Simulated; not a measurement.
# Angle-resolved view of the (211) face of fcc Al (16-atom slab)

How far below the vacuum do the levels of the (211) face of fcc Al (16-atom slab) lie, and where along the normal do they sit?

Program: an electronic-structure code. Level of theory: DFT, PBEsol, plane-wave PAW, default files, scalar-relativistic. Results are calculated unless marked as measured.

## (1) Starting point

It takes space group Fm-3m (No. 225, cubic). Conventional cell: a = 4.050 Å, b = 4.050 Å, c = 4.050 Å, α = 90.00°, β = 90.00°, γ = 90.00°. Nearest to Al lie 12 Al at 2.86 Å.

As a file:

```cif
data_structure
_symmetry_space_group_name_H-M 'P 1'
_symmetry_Int_Tables_number 1
_cell_length_a 2.8635
_cell_length_b 2.8635
_cell_length_c 2.8635
_cell_angle_alpha 60.000
_cell_angle_beta 60.000
_cell_angle_gamma 60.000
_cell_volume 16.60
loop_
_atom_site_label
_atom_site_type_symbol
_atom_site_fract_x
_atom_site_fract_y
_atom_site_fract_z
_atom_site_occupancy
Al1 Al 0.00000 0.00000 0.00000 1
```

## (2) The crystal that the slab is cut from

The crystal itself, as given and without relaxation, is the reference for what the surface changes.

The input, input.yaml:

```yaml
crystal:
  lattice:
    - [0.0, 2.024805, 2.024805]
    - [2.024805, 0.0, 2.024805]
    - [2.024805, 2.024805, 0.0]
  atoms:
    - { symbol: Al, position: [0.0, 0.0, 0.0] }
kpoints:
  mp_grid: { grid: [16, 16, 16] }
scf:
  occupations: { method: fermi_dirac, width: 0.05 }
  n_extra_bands: 12
hamiltonian:
  xc: pbesol
  pseudopotentials: { kind: paw }
output:
  forces: true
  stress: true
  efg: { contact_densities: true }
  dos:
    projected: true
    de: 0.05
    e_range: [-30, 12]
    nscf_kmesh: { grid: [24, 24, 24] }
```

Launch:

```
$ dft run input.yaml --threads 2 --pin off --max-ram 4096MiB --backend cpu --events-out ev --progress --plain --runs-dir out
```

Numbers of over 12 decimals in the logs are rounded to 6 here.

Output:

```text
scf.n_extra_bands = 12 over 2 filled bands (N_el = 3.0): the run solves 14 bands
Engine: dft, aarch64-unknown-linux-gnu
Pseudopotentials: kind: paw
Pseudopotential: Al, paw, valence charge 3, recommended cutoff 420 eV (normal), Al.paw
Functional definition: PBEsol
  exchange = pbesol_x
  correlation = pbesol_c
Crystal: 1 atoms, lattice volume = 16.603 Å³
Basis set: ecut = 420 eV, 331 PW (Γ), exchange–correlation on 40×40×40 points (8 copies of the dense FFT grid, shifted against one another)
Bands: 14, of which v1, the nominal top of the filled ones, is band 2 counted from 1 (1 counted from 0)
Symmetry: 48 space group operations
Space group: Fm-3m (ITA 225), of the structure as read, at distance tolerance 2.6e-5 Å
k-points: 145 of 4096
Non-local potential: Al, projectors of the file, l = 0: 2, l = 1: 2, l = 2: 1
PAW form: soft (Blöchl's): semilocal exchange-correlation on the pseudo side does not see the compensation charge
PAW frozen core: Al, regenerated for the run's functional, and the local potential with it (the file was generated under x = pbe(κ = 0.804, μ = 0.219515), c = pbe(β = 0.066725))
PAW one-centre angular grid: Al, 110 points (default); XC on 64 Gauss nodes
Initial density: superposition of atomic densities (neutral atoms: chi_scale 0, normalization atom), corrected by the library's trained network
Initial wavefunctions: pseudopotential atomic-orbital guess
Functional: x = pbesol(κ = 0.804, μ = 0.123457), c = pbesol(β = 0.046)
SCF iter   1: F=—  HF=-524.552233 eV  |F-HF|=—  |Δ(HF+E_count)|=         —  Δρ=7.04e-4  dr2=3.82e-5  ethr=1.77e-3  ⟨swp⟩=4.7  Hψ=11958  notcnv=0  defer=260
preconditioner: auto → none  [metal: Δε(μ)=0.104 eV  Ē_g=24.935 eV  σ=0.050 eV  W_gap=0.46  n_scr=0 (ndim 8)  ℏωp=15.8 eV  f_vac=0.000  D(μ)=0.27/eV (n_scr^D=0)]
SCF iter   2: F=—  HF=-524.552253 eV  |F-HF|=—  |Δ(HF+E_count)|=   2.01e-5  Δρ=3.41e-4  dr2=8.13e-6  ethr=1.27e-6  ⟨swp⟩=1.7  Hψ=3308  notcnv=0  defer=464
iter 3 did not close the SCF: its close was put off for the readings that it lacked (scf_convergence_deferred on its scf_iter line)
SCF iter   3: F=-524.552259 eV  HF=-524.552259 eV  |F-HF|=1.39e-8  |Δ(HF+E_count)|=   5.43e-6  Δρ=1.76e-5  dr2=4.26e-8  ethr=2.71e-7  ⟨swp⟩=1.0  Hψ=1240  notcnv=0  defer=464
iter 4 did not close the SCF: its close was put off for the readings that it lacked (scf_convergence_deferred on its scf_iter line)
SCF iter   4: F=-524.552259 eV  HF=-524.552259 eV  |F-HF|=2.40e-9  |Δ(HF+E_count)|=   7.52e-9  Δρ=5.52e-6  dr2=4.88e-9  ethr=1.42e-9  ⟨swp⟩=1.0  Hψ=1241  notcnv=0  defer=464
iter 5 did not close the SCF: its close was put off for the readings that it lacked (scf_convergence_deferred on its scf_iter line)
SCF iter   5: F=-524.552259 eV  HF=-524.552259 eV  |F-HF|=2.73e-12  |Δ(HF+E_count)|=   2.19e-9  Δρ=2.46e-7  dr2=8.79e-12  ethr=1.63e-10  ⟨swp⟩=1.2  Hψ=1266  notcnv=0  defer=464
SCF iter   6: F=-524.552259 eV  HF=-524.552259 eV  |F-HF|=0.00e0  |Δ(HF+E_count)|=  2.61e-12  Δρ=5.97e-8  dr2=5.61e-13  ethr=1.00e-12  ⟨swp⟩=5.8  Hψ=9340  notcnv=0
SCF 1 converged in 6 iterations: F = -524.552259 eV  dr2 = 5.61e-13
  greatest PAW one-centre occupation: 0.449 electrons in one spin orbital (limit 2), on the Al atom at site 0 (counted from 0), in its partial waves of l = 0
NSCF: frozen V_eff on 413 k-points
SCF converged after 6 iterations
Free energy (F): -524.552259 eV
Harris-Foulkes:  -524.552259 eV  (|F-HF|=0.00e0)
Internal energy: -524.549866 eV  (E = F + TS)
E sigma→0 (E₀):  -524.551062 eV
Entropy (-TS):   -0.002393 eV (-2.393 meV/atom)
Fermi energy:    7.856174 eV
--- Per-component energies (eV) ---
  E_band       = 10.247773
  E_kinetic    = 22.717858
  E_local      = 9.669282  (includes V_loc(G=0)·N_el)
  E_nonlocal   = 10.347792
  E_hartree    = 0.101463
  E_xc         = -39.350918
  E_vxc        = -29.091705  (∫ρ·V_xc dr)
  E_paw        = -454.691428  (= ΣΔE_a)
  E_vpaw       = -3.598378  (= ΣTr[D̂ρ^β])
  E_aug_tail   = -0.000003  (compensation charges beyond the density's cutoff)
  E_ewald      = -73.363052
  E_core_change = 0.019139  (= ΣΔE_core)
  E_smearing   = -0.002393  (= −TS)
  E_closure    = 0.000000  (closes the sum)
  Σ components = -524.552259   (vs F -524.552259, Δ=0.00e0)
--- Forces (eV/Å), atoms counted from 1 ---
  atom   1  Al    -0.00000000    -0.00000000     0.00000000
  max |Σ_I F_I| component: 9.24e-33 eV/Å
--- Stress (GPa, compression-positive) ---
       -2.031727      -0.000000      -0.000000
       -0.000000      -2.031727      -0.000000
       -0.000000       0.000000      -2.031727
  P = ⅓ Tr σ = -2.0317 GPa (-20.317 kbar)
--- PAW observables at the nuclei: V_zz in 10²¹ V/m², potentials from the cell's mean, atoms counted from 1 ---
  atom   1  Al V_zz =    -0.000000   η = 0.0000   by run symmetry: forbidden
            electrostatic potential = -1229.358300 V   contact ρ = 10045.443264 e/Å³
--- Band table (eV; the first three rows and the last of 145) ---
  k-point 0: bands = [-3.2594, 20.2993, 20.2993, 20.2993, 21.8139, 21.8139, ... 8 higher]
  k-point 1: bands = [-3.1538, 18.5564, 19.9386, 19.9386, 22.3355, 22.3355, ... 8 higher]
  k-point 2: bands = [-2.8373, 16.0716, 19.3828, 19.3828, 22.4448, 23.3119, ... 8 higher]
  k-point 144: bands = [6.9852, 6.9852, 7.9860, 8.8891, 23.5005, 23.5005, ... 8 higher]
```

Run time: 2 s. Hardware: 2 threads of Arm Neoverse V2, shared host; peak memory 0.29 GiB; 3.6 s of CPU time.

This step gave:

| Property | Result |
| --- | --- |
| free energy | -524.5523 eV |
| energy at zero smearing | -524.5511 eV |
| smearing term TS | 0.002393 eV |
| Fermi energy | 7.856 eV |
| symmetry operations | 48 |
| pressure | -2.032 GPa |
| zero of energy | Fermi level |
| share of occupied states in no projected shell | 0.0145 of the occupied states in the window |
| DOS at the Fermi level | 0.397 states/eV/cell |

Maxima picked by a test of local sharpness, so broad peaks and shoulders can be missing; peaks within 0.45 eV of a curve's cut are left out. Valence peaks, by row:

| photon energy (eV) | binding energy (eV) | height (% of the maximum within 13 eV) | main shell | its share (%) |
| --- | --- | --- | --- | --- |
| 21.2 | 4.8 | 81.31 | Al 3s | 77.83 |
| 21.2 | 2.9 | 93.74 | Al 3s | 77 |
| 21.2 | 0.95 | 100 | Al 3s | 79.27 |
| 60 | 4.7 | 84.39 | Al 3p | 61.36 |
| 60 | 2.85 | 98.66 | Al 3p | 61.99 |
| 60 | 0.9 | 100 | Al 3p | 58.82 |
| 100 | 4.7 | 84.48 | Al 3p | 62.36 |
| 100 | 2.85 | 98.79 | Al 3p | 62.98 |
| 100 | 0.9 | 100 | Al 3p | 59.84 |
| 1487 | 4.85 | 80.9 | Al 3s | 84.57 |
| 1487 | 2.95 | 92.97 | Al 3s | 83.85 |
| 1487 | 0.95 | 100 | Al 3s | 85.5 |
| 5415 | 4.9 | 80.25 | Al 3s | 96.24 |
| 5415 | 3.15 | 91.8 | Al 3s | 96.14 |
| 5415 | 0.95 | 100 | Al 3s | 96.45 |

The spectra weight each projected shell by its atomic cross section (Dirac–Hartree–Slater) and angular factor, for linear light with the analyser at 0° from the polarisation. Broadening, on top of any smearing of the DOS itself: a Gaussian of 0.3 eV and a Lorentzian of 0.2 eV plus 0 times the binding energy (full widths), Fermi edge at 20 K. Curves are cut 10 eV under the photon energy, above any shell that the free atom's threshold puts out of reach, or at the lower edge of the window: 11.2 eV at 21.2 eV, 12.6 eV at 60 eV, 12.6 eV at 100 eV, 12.6 eV at 1486.7 eV and 12.6 eV at 5414.7 eV. Dipole terms alone, which is rough above 3 keV; no background, satellites or final-state effects.

How the area divides among the shells (%):

| shell | 21.2 eV | 60 eV | 100 eV | 1486.7 eV | 5414.7 eV |
| --- | --- | --- | --- | --- | --- |
| Al 3s | 80.0 | 42.3 | 41.3 | 86.0 | 96.6 |
| Al 3p | 20.0 | 57.7 | 58.7 | 14.0 | 3.4 |

At the Fermi level the DOS is 0.40 states/eV a cell, and on the broadened curves Al 3p holds 63 % of the total there.

## (3) Relaxation

System of this step: Al. The cell holds 16 atoms: 16 Al. Its edges and angles: a = 2.864 Å, b = 9.055 Å, c = 26.399 Å, α = 90.0°, β = 90.0°, γ = 129.2°. It derives from Al. How the cell was made: stoichiometric; both faces alike. Regions: L1, 1 atom (1 Al); L2, 1 atom (1 Al); L3, 1 atom (1 Al); mid, 4 atoms (4 Al); rest, 9 atoms (9 Al). Vacuum lies along c.

Levels and vacuum steps follow bond lengths, so the atoms are relaxed first. 6 atoms are held to stand for the bulk.

The input, input.yaml:

```yaml
crystal:
  lattice:
    - [2.8635066922, 0.0, 0.0]
    - [-5.7270133843, 7.0141302708, 0.0]
    - [0.0, 0.0, 26.3993476966]
  atoms:
    - { symbol: Al, position: [0.708333333, 0.854166667, 0.734841933] }
    - { symbol: Al, position: [0.541666667, 0.520833333, 0.703529675] }
    - { symbol: Al, position: [0.375, 0.1875, 0.672217418] }
    - { symbol: Al, position: [0.208333333, 0.854166667, 0.64090516] }
    - { symbol: Al, position: [0.041666667, 0.520833333, 0.609592902] }
    - { symbol: Al, position: [0.875, 0.1875, 0.578280644] }
    - { symbol: Al, position: [0.708333333, 0.854166667, 0.546968387] }
    - { symbol: Al, position: [0.541666667, 0.520833333, 0.515656129] }
    - { symbol: Al, position: [0.375, 0.1875, 0.484343871] }
    - { symbol: Al, position: [0.208333333, 0.854166667, 0.453031613] }
    - { symbol: Al, position: [0.041666667, 0.520833333, 0.421719356] }
    - { symbol: Al, position: [0.875, 0.1875, 0.390407098] }
    - { symbol: Al, position: [0.708333333, 0.854166667, 0.35909484] }
    - { symbol: Al, position: [0.541666667, 0.520833333, 0.327782582] }
    - { symbol: Al, position: [0.375, 0.1875, 0.296470325] }
    - { symbol: Al, position: [0.208333333, 0.854166667, 0.265158067] }
kpoints:
  mp_grid: { grid: [14, 14, 1] }
scf:
  occupations: { method: fermi_dirac, width: 0.05 }
  n_extra_bands: 13
hamiltonian:
  xc: pbesol
  pseudopotentials: { kind: paw }
output:
  forces: true
  write_potential: true
  volumetric_format: []
relax:
  f_tol: 0.03
  max_steps: 45
  constraints: [{ sites: [5, 6, 7, 8, 9, 10] }]
```

Output:

```text
[...]
Crystal: 16 atoms, lattice volume = 530.231 Å³
Basis set: ecut = 420 eV, 10387 PW (Γ), exchange–correlation on 40×128×360 points (8 copies of the dense FFT grid, shifted against one another)
Bands: 37, of which v1, the nominal top of the filled ones, is band 24 counted from 1 (23 counted from 0)
Symmetry: 4 space group operations
[...]
k-points: 64 of 196
[...]
SCF iter   1: F=—  HF=-8389.946737 eV  |F-HF|=—  |Δ(HF+E_count)|=         —  Δρ=1.09e-3  dr2=2.13e-2  ethr=1.77e-3  ⟨swp⟩=10.8  Hψ=15447  notcnv=0  defer=45
[...]
SCF iter   6: F=-8389.949407 eV  HF=-8389.949407 eV  |F-HF|=1.22e-8  |Δ(HF+E_count)|=   3.14e-7  Δρ=1.14e-6  dr2=1.55e-8  ethr=8.35e-10  ⟨swp⟩=9.8  Hψ=19038  notcnv=0
SCF 1 converged in 6 iterations: F = -8389.949407 eV  dr2 = 1.55e-8
[...]
relax step   1: F+E_penalty+E_count = -8389.94940703 eV  Δ(F+E_penalty+E_count) = +0.000e0 eV  max|allowed force component| = 2.474e-1 eV/Å  Δτ_max = 0.0000 Å  (6 SCF iters, dr2 threshold 2.25e-5 eV, accepted)
[...]
iter 1 solved again at ethr=3.00e-4 eV; its pass at ethr=3.10e-3 eV (dr2=1.44e-1 eV) is discarded
[...]
SCF iter   5: F=-8390.019520 eV  HF=-8390.019520 eV  |F-HF|=3.93e-8  |Δ(HF+E_count)|=   3.38e-6  Δρ=9.76e-6  dr2=1.20e-6  ethr=7.97e-9  ⟨swp⟩=13.8  Hψ=22552  notcnv=0
SCF 2 converged in 5 iterations: F = -8390.019520 eV  dr2 = 1.20e-6
  Residual-converged pass: ⟨swp⟩=1.0  Hψ=2626  notcnv=0  max |occ|·‖R‖ = 7.1e-9 eV (tolerance 1.0e-8 eV)  dr2=1.20e-6  dr2_onsite=8.14e-9  max |Δocc| = 9.9e-11
[...]
relax step   2: F+E_penalty+E_count = -8390.01951999 eV  Δ(F+E_penalty+E_count) = -7.011e-2 eV  max|allowed force component| = 5.364e-2 eV/Å  Δτ_max = 0.1858 Å  (5 SCF iters, dr2 threshold 3.82e-6 eV, accepted)
SCF iter   1: F=—  HF=-8390.027392 eV  |F-HF|=—  |Δ(HF+E_count)|=         —  Δρ=6.76e-4  dr2=2.09e-2  ethr=1.83e-4  ⟨swp⟩=3.1  Hψ=6097  notcnv=0  defer=173
[...]
SCF iter   6: F=-8390.025143 eV  HF=-8390.025143 eV  |F-HF|=2.90e-9  |Δ(HF+E_count)|=   6.76e-8  Δρ=6.16e-7  dr2=3.86e-9  ethr=2.08e-10  ⟨swp⟩=11.3  Hψ=17320  notcnv=0
SCF 3 converged in 6 iterations: F = -8390.025143 eV  dr2 = 3.86e-9
relax step   3: F+E_penalty+E_count = -8390.02514298 eV  Δ(F+E_penalty+E_count) = -5.623e-3 eV  max|allowed force component| = 1.461e-2 eV/Å  Δτ_max = 0.0335 Å  (6 SCF iters, accepted)
NSCF: frozen V_eff on 64 k-points
the band table was solved once a step of the walk had ended and its energy, with any forces and stress, was formed, with the checks that follow a solve (16944 applications of the Hamiltonian). They found nothing against the state; the energy, forces and stress were not computed again (output.eigenvalues in the input reference)
WARN: The output density's exchange-correlation potential varies sharply where the density is thin. Do not read a vacuum level from v_tot or v_xc, or from such a field of the output density. On a cell that repeats whose density bears no net charge and no dipole along the vacuum's axis use v_es (v_loc + v_h of the components); under efield.dipole_correction with no amplitude use v_es + v_field, which holds any externa [...]
SCF converged after 6 iterations
Free energy (F): -8390.025143 eV
[...]
Internal energy: -8389.975780 eV  (E = F + TS)
E sigma→0 (E₀):  -8390.000462 eV
Entropy (-TS):   -0.049363 eV (-3.085 meV/atom)
Fermi energy:    1.852847 eV
[...]
--- Forces (eV/Å), atoms counted from 1 ---
  atom   1  Al     0.00000000     0.00052679    -0.00105853
  atom   2  Al     0.00000000     0.00253204    -0.00315417
  atom   3  Al    -0.00000000    -0.00166177     0.00099550
  atom   4  Al     0.00000000     0.00856112    -0.00075500
  atom   5  Al    -0.00000000    -0.01460622     0.00991660
  atom   6  Al    -0.00000000    -0.02947092     0.03435661
  atom   7  Al     0.00000000     0.00090643    -0.14360273
  atom   8  Al     0.00000000     0.00751507    -0.08074539
  atom   9  Al    -0.00000000    -0.00751507     0.08074539
  atom  10  Al    -0.00000000    -0.00090643     0.14360273
  atom  11  Al     0.00000000     0.02947092    -0.03435661
  atom  12  Al     0.00000000     0.01460622    -0.00991660
  atom  13  Al    -0.00000000    -0.00856112     0.00075500
  atom  14  Al     0.00000000     0.00166177    -0.00099550
  atom  15  Al    -0.00000000    -0.00253204     0.00315417
  atom  16  Al    -0.00000000    -0.00052679     0.00105853
  max |Σ_I F_I| component: 2.82e-18 eV/Å
--- Band table (eV; the first three rows and the last of 64) ---
  k-point 0: bands = [... 20 lower, 1.5178, 2.1709, 2.4697, 2.5155, 2.9216, 2.9741, 3.1008, 3.6385, ... 9 higher]
  k-point 1: bands = [... 20 lower, 1.4928, 1.6903, 2.2143, 2.3112, 2.9670, 3.2538, 3.3245, 3.5136, ... 9 higher]
  k-point 2: bands = [... 20 lower, 0.9558, 1.3788, 1.7243, 2.2186, 2.6583, 3.0298, 3.4042, 3.8530, ... 9 higher]
  k-point 63: bands = [... 20 lower, 1.4601, 1.4601, 1.5332, 1.5332, 2.1082, 2.1082, 2.4182, 2.4182, ... 9 higher]
--- Relaxed structure (3 steps of the walk, 3 accepted, 0 SCFs on fresh bases) ---
  F+E_penalty+E_count = -8390.02514298 eV   max|allowed force component| = 1.461e-2 eV/Å
  atoms:
    - { symbol: Al, position: [0.694072, 0.847036, 0.729393] }
    - { symbol: Al, position: [0.539547, 0.519773, 0.700344] }
    - { symbol: Al, position: [0.374492, 0.187246, 0.674681] }
    - { symbol: Al, position: [0.206284, 0.853142, 0.637769] }
    - { symbol: Al, position: [0.038749, 0.519375, 0.607781] }
    - { symbol: Al, position: [0.875000, 0.187500, 0.578280644] }
    - { symbol: Al, position: [0.708333, 0.854167, 0.546968387] }
    - { symbol: Al, position: [0.541667, 0.520833, 0.515656129] }
    - { symbol: Al, position: [0.375000, 0.187500, 0.484343871] }
    - { symbol: Al, position: [0.208333, 0.854167, 0.453031613] }
    - { symbol: Al, position: [0.041667, 0.520833, 0.421719356] }
    - { symbol: Al, position: [0.877917, 0.188959, 0.392219] }
    - { symbol: Al, position: [0.710382, 0.855191, 0.362231] }
    - { symbol: Al, position: [0.542174, 0.521087, 0.325319] }
    - { symbol: Al, position: [0.377120, 0.188560, 0.299656] }
    - { symbol: Al, position: [0.222595, 0.861298, 0.270607] }
```

It took 98 s on 2 threads; peak memory 1.4 GiB.

The steps of the relaxation:

| step | energy less that of the first step (eV) | largest force component (eV/Å) |
| --- | --- | --- |
| 1 | 0.0000 | 0.2474 |
| 2 | -0.0701 | 0.0536 |
| 3 | -0.0757 | 0.0146 |

The run keeps the 4 symmetry operations that it works with, so distortions that break them were not tested.

The atoms that moved most (Å):

| atom | dx | dy | dz | length |
| --- | --- | --- | --- | --- |
| Al1 | 0.000 | -0.050 | -0.144 | 0.152 |
| Al16 | 0.000 | 0.050 | 0.144 | 0.152 |
| Al15 | 0.000 | 0.007 | 0.084 | 0.084 |
| Al2 | 0.000 | -0.007 | -0.084 | 0.084 |
| Al4 | 0.000 | -0.007 | -0.083 | 0.083 |
| Al13 | 0.000 | 0.007 | 0.083 | 0.083 |
| Al14 | 0.000 | 0.002 | -0.065 | 0.065 |
| Al3 | 0.000 | -0.002 | 0.065 | 0.065 |

The relaxed structure:

```cif
data_structure
_symmetry_space_group_name_H-M 'P 1'
_symmetry_Int_Tables_number 1
_cell_length_a 2.8635
_cell_length_b 9.0552
_cell_length_c 26.3993
_cell_angle_alpha 90.000
_cell_angle_beta 90.000
_cell_angle_gamma 129.232
_cell_volume 530.23
loop_
_atom_site_label
_atom_site_type_symbol
_atom_site_fract_x
_atom_site_fract_y
_atom_site_fract_z
_atom_site_occupancy
Al1 Al 0.69407 0.84704 0.72939 1
Al2 Al 0.53955 0.51977 0.70034 1
Al3 Al 0.37449 0.18725 0.67468 1
Al4 Al 0.20628 0.85314 0.63777 1
Al5 Al 0.03875 0.51937 0.60778 1
Al6 Al 0.87500 0.18750 0.57828 1
Al7 Al 0.70833 0.85417 0.54697 1
Al8 Al 0.54167 0.52083 0.51566 1
Al9 Al 0.37500 0.18750 0.48434 1
Al10 Al 0.20833 0.85417 0.45303 1
Al11 Al 0.04167 0.52083 0.42172 1
Al12 Al 0.87792 0.18896 0.39222 1
Al13 Al 0.71038 0.85519 0.36223 1
Al14 Al 0.54217 0.52109 0.32532 1
Al15 Al 0.37712 0.18856 0.29966 1
Al16 Al 0.22260 0.86130 0.27061 1
```

Numbers from this step:

```
free energy               : -8390.0251 eV
energy at zero smearing   : -8390.0005 eV
smearing term TS          : 0.04936 eV
Fermi energy              : 1.853 eV
symmetry operations       : 4
work function, upper face : 4.208 eV
work function, lower face : 4.208 eV
```

The relaxation ends 4.7 meV an atom lower, with a largest force component of 0.015 eV/Å on the free atoms.

[end of part 1 of 3]

[Logs are printed without paths, hosts, clocks, repeated set-up lines and the standing remarks that a program may print on its own settings, such as how far it seeks lower states.]

[Hosts, paths, dates, database ids (printed as entryN), source tags and the programs' standing remarks are cut or masked in the printed files.]

[Maps of the electrostatic potential energy from the program leave out the sawtooth potential of an applied field or a dipole correction, so their vacuum need not be flat; work functions include it.]
